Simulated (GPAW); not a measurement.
**Energy-loss spectra of GaAs at finite momentum**

What would EELS show for GaAs at finite q?

Calculated with GPAW 26.7.0; DFT, LDA, plane-wave PAW (GPAW data sets), scalar-relativistic, RPA, finite momentum transfer.

### Step 1. Starting point

Symmetry: F-43m, No. 216, cubic system. The conventional cell has a = 5.654 Å, b = 5.654 Å, c = 5.654 Å, α = 90.00°, β = 90.00°, γ = 90.00°. Nearest to As lie 4 Ga at 2.45 Å. Nearest to Ga lie 4 As at 2.45 Å. Farther neighbours are not listed.

As a file:

```cif
data_structure
_symmetry_space_group_name_H-M 'F-43m'
_symmetry_Int_Tables_number 216
_cell_length_a 5.6537
_cell_length_b 5.6537
_cell_length_c 5.6537
_cell_angle_alpha 90.000
_cell_angle_beta 90.000
_cell_angle_gamma 90.000
_cell_volume 180.72
loop_
_atom_site_label
_atom_site_type_symbol
_atom_site_symmetry_multiplicity
_atom_site_Wyckoff_symbol
_atom_site_fract_x
_atom_site_fract_y
_atom_site_fract_z
_atom_site_occupancy
As1 As 4 c 0.25000 0.25000 0.25000 1
Ga1 Ga 4 a 0.00000 0.00000 0.00000 1
```

### Step 2. Ground state

The self-consistent density comes first; it also tells whether there is a gap, which decides the occupations and the need for a Drude term.

This step: DFT, LDA, plane-wave PAW (GPAW data sets), scalar-relativistic, ground state (GPAW 26.7.0).

Contents of gs.py:

```python
from ase import Atoms
from ase.dft.bandgap import bandgap
from gpaw import GPAW, PW, FermiDirac

atoms = Atoms(['As', 'Ga'],
              cell=[[0.000000000000, 2.826850000000, 2.826850000000],
                    [2.826850000000, 0.000000000000, 2.826850000000],
                    [2.826850000000, 2.826850000000, 0.000000000000]],
              scaled_positions=[[0.750000000000, 0.750000000000, 0.750000000000],
                                [0.000000000000, 0.000000000000, 0.000000000000]],
              pbc=[True, True, True])
atoms.calc = GPAW(mode=PW(500), xc='LDA', kpts={'size': (7, 7, 7), 'gamma': True},
                  occupations=FermiDirac(0.05), maxiter=150, txt='gs.txt')
print('energy (eV)', atoms.get_potential_energy())
print('Fermi level (eV)', atoms.calc.get_fermi_level())
print('valence electrons', atoms.calc.get_number_of_electrons())
print('gap (eV)', bandgap(atoms.calc, output=None)[0])
print('direct gap (eV)', bandgap(atoms.calc, direct=True, output=None)[0])
atoms.calc.write('gs.gpw')
```

On the command line:

```
$ OMP_NUM_THREADS=1 python gs.py
```

Numbers of over 12 decimals in the logs are rounded to 6 here.

Log:

```text
__  _  _
 | _ |_)|_||  |
 |__||  | ||/\| - 26.7.0

Versions:
  Python: 3.12.14
  ASE:    3.29.0
  Numpy:  2.5.5
  Scipy:  1.18.1
  Libxc:  7.0.0

Input parameters:
  mode=PW(ecut=500.0),
  kpts=MonkhorstPack(size=(7, 7, 7), gamma=True),
  maxiter=150,
  occupations=Occupations(name='fermi-dirac', width=0.05, fixmagmom=False),
  xc=XC(name='LDA')

Diagonalizing LCAO Hamiltonian
Converting LCAO to pw mode

[...]
|          1 |         4.613 |     1.970 |
|          2 |         4.613 |     1.970 |
[...]
|          6 |         8.336 |     0.000 |
|          7 |         8.336 |     0.000 |

Gap: 0.361 eV
Transition (v -> c):
  (s=0, k=0, n=3, [0.00, 0.00, 0.00]) -> (s=0, k=0, n=4, [0.00, 0.00, 0.00])
No difference between direct/indirect transitions

--- standard output ---
energy (eV) -9.602903
Fermi level (eV) 4.822541
valence electrons 8.0
gap (eV) 0.361257
direct gap (eV) 0.361257
[key lines of the parts left out:]
Converged in 8 steps
Free energy:      -9.602965
dipole moment: (-11.038551, -11.038551, -11.038551)  # |e|*Ang
```

Wall time 3.6 s (1 thread of Arm Neoverse V2, shared host); peak memory 0.13 GiB.

This step gave:

| Property | Result |
| --- | --- |
| energy | -9.603 eV |
| Fermi energy | 4.823 eV |
| gap on the k-mesh | 0.3613 eV |
| direct gap on the mesh | 0.3613 eV |
| electrons | 8 |

There is a gap, 0.36 eV on this mesh (points off the mesh can give less).

### Step 3. Bands for the response

At the fixed density, many empty bands are solved on the mesh of the response, since the spectrum sums over them.

This step: DFT, LDA, plane-wave PAW (GPAW data sets), scalar-relativistic, bands at fixed density (GPAW 26.7.0).

Contents of nscf.py:

```python
from ase.dft.bandgap import bandgap
from gpaw import GPAW, FermiDirac

calc = GPAW('gs.gpw').fixed_density(kpts={'size': (16, 16, 16), 'gamma': True}, nbands=34, convergence={'bands': 28},
                                    occupations=FermiDirac(0.001), txt='nscf.txt')
print('gap (eV)', bandgap(calc, output=None)[0])
print('direct gap (eV)', bandgap(calc, direct=True, output=None)[0])
print('top band over the Fermi level (eV)', min(calc.get_eigenvalues(kpt=k)[27] for k in range(len(calc.get_ibz_k_points()))) - calc.get_fermi_level())
calc.write('full.gpw', mode='all')
```

On the command line:

```
$ OMP_NUM_THREADS=1 python nscf.py
```

Log:

```text
Diagonalizing LCAO Hamiltonian
Converting LCAO to pw mode
convergence criteria:
- Maximum integral of absolute [eigenst]ate change: 4e-08 eV^2 / valence electron
maximum number of iterations: 150

SCF iterations
|iter     |      energy | eigst |  dens |
|iter:   1||             | +3.56 |       |
|iter:   2||             | +1.82 |       |
|iter:   3||             | -0.23 |       |
[...]
|iter:   7||             | -6.04 |       |
|iter:   8||             | -7.06 |       |
|iter:   9||             | -7.62c|       |
SCF steps: 9
  __  _  _
 | _ |_)|_||  |
 |__||  | ||/\| - 26.7.0

Versions:
  Python: 3.12.14
  ASE:    3.29.0
  Numpy:  2.5.5
  Scipy:  1.18.1
  Libxc:  7.0.0

Input parameters:
  mode=PW(ecut=500.0),
  convergence={'bands': 28},
  gpts=array([21, 21, 21]),
  kpts=MonkhorstPack(size=(16, 16, 16), gamma=True),
  maxiter=150,
  nbands=34,
  occupations=Occupations(name='fermi-dirac', width=0.001, fixmagmom=False),
  parallel={},
  xc=XC(name='LDA')

--- standard output ---
gap (eV) 0.361257
direct gap (eV) 0.361257
top band over the Fermi level (eV) 27.947045
```

Run time: 89 s. Hardware: 1 thread; peak memory 0.26 GiB.

### Step 4. Loss at finite momentum

At finite momentum transfer the loss function −Im 1/ε shows plasmons and single-particle transitions.

This step: DFT, LDA, plane-wave PAW (GPAW data sets), scalar-relativistic, RPA, finite momentum transfer (GPAW 26.7.0).

Contents of eels.py:

```python
import numpy as np
from gpaw.response.df import DielectricFunction

df = DielectricFunction('full.gpw', frequencies={'type': 'nonlinear', 'domega0': 0.03, 'omega2': 8},
                        ecut=50,
                        eta=0.1,
                        nbands=28,
                        txt='df.txt')
for i, q_c in enumerate([[0.1250000000, 0.0000000000, 0.0000000000], [0.2500000000, 0.0000000000, 0.0000000000], [0.5000000000, 0.0000000000, 0.0000000000]]):
    df.get_eels_spectrum(xc='RPA', q_c=np.array(q_c), filename=f'eels_{i}.csv')
```

On the command line:

```
$ OMP_NUM_THREADS=1 python eels.py
```

Log:

```text
Using integrator: PointIntegrator
NonLinearFrequencyDescriptor(from 0.000 to 46.201 eV, 455 points)
Nonperiodic BCs:  [False False False]
Using integrator: PointIntegrator
NonLinearFrequencyDescriptor(from 0.000 to 46.201 eV, 455 points)
Nonperiodic BCs:  [False False False]

Calculating chi0 body with:
    Ground state adapter containing:
    Number of spins: 1
    Number of kpoints: 4096
    Number of irreducible kpoints: 145
    Number of completely occupied states: 4
    Number of partially occupied states: 4

    Linear response parametrization:
    q_c: [0.125, 0.0, 0.0]
    Number of frequency points: 455
    Planewave cutoff: 50.0
    Number of bands: 28
    Number of planewaves: 37
    Broadening (eta): 0.1

Integrating chi0 body.

Symmetries of q_c:
    Direct symmetries (Uq -> q): 6
    Indirect symmetries (TUq -> q): 0
In total 6 allowed symmetries.

816 groups of equivalent kpoints. 80.078125% reduction.

Integral kind: spectral function
```

It took 52 s on 1 thread; peak memory 0.23 GiB.

Read-outs, printed or worked out from the files:

| Quantity | Value |
| --- | --- |
| centre of weight of the strongest loss peak in the window | 16.82 eV |

The momentum lies along (-0.58, 0.58, 0.58); shown as far as the bands summed reach, 28 eV; sum at mesh points, not converged in k. Loss function −Im 1/ε(q,E) against energy loss; read off at these points:

| energy loss (eV) | q = 0.24 Å⁻¹ | q = 0.48 Å⁻¹ | q = 0.96 Å⁻¹ |
| --- | --- | --- | --- |
| 0.0 | 0 | 0 | 0 |
| 1.0 | 0.00158 | 0.00104 | 7.8e-4 |
| 2.0 | 0.00874 | 0.00331 | 0.00237 |
| 3.0 | 0.0398 | 0.0150 | 0.0130 |
| 4.0 | 0.0541 | 0.0417 | 0.0270 |
| 5.0 | 0.0760 | 0.0690 | 0.0513 |
| 6.0 | 0.107 | 0.0954 | 0.0891 |
| 7.0 | 0.118 | 0.121 | 0.0867 |
| 8.0 | 0.180 | 0.179 | 0.130 |
| 9.0 | 0.268 | 0.210 | 0.173 |
| 10.0 | 0.311 | 0.315 | 0.201 |
| 11.0 | 0.405 | 0.360 | 0.261 |
| 12.0 | 0.525 | 0.525 | 0.331 |
| 13.0 | 0.879 | 0.659 | 0.430 |
| 14.0 | 1.42 | 1.00 | 0.488 |
| 15.0 | 2.35 | 1.53 | 0.638 |
| 16.0 | 2.94 | 2.23 | 0.843 |
| 16.3 | 3.36 | 2.49 | 0.916 |
| 17.0 | 3.21 | 2.78 | 1.18 |
| 18.0 | 2.83 | 3.22 | 1.41 |
| 19.0 | 1.87 | 2.18 | 1.42 |
| 20.0 | 1.13 | 1.45 | 1.66 |
| 21.0 | 0.717 | 1.06 | 1.80 |
| 22.0 | 0.534 | 0.748 | 2.07 |
| 23.0 | 0.414 | 0.567 | 1.72 |
| 24.0 | 0.332 | 0.453 | 0.966 |
| 25.0 | 0.303 | 0.357 | 0.672 |
| 26.0 | 0.280 | 0.308 | 0.494 |
| 27.0 | 0.228 | 0.214 | 0.310 |

The loss function −Im 1/ε(q,E) (q = 0.24 Å⁻¹) has its highest peak at 16.3 eV.

### Step 5. Summary of results

```
centre of weight of the strongest loss peak in the window (loss at finite momentum, q = 0.24 per Å) : 16.8 eV
```

In words: At q = 0.24 Å⁻¹ the loss function has distinct maxima near 16.3 eV and 17.0 eV. Heights and fine structure depend on the k-mesh and the broadening typed. The window ends at 28 eV, and stronger loss can lie above it. Excitons are missing, and the LDA gap sets the onset of loss too low as a rule.

[Machine, clock and banner lines and Python warnings are left out of the logs.]

[Logs are printed without paths, hosts, clocks, repeated set-up lines and the standing remarks that a program may print on its own settings, such as how far it seeks lower states.]

[Hosts, paths, dates, database ids (printed as entryN), source tags and the programs' standing remarks are cut or masked in the printed files.]
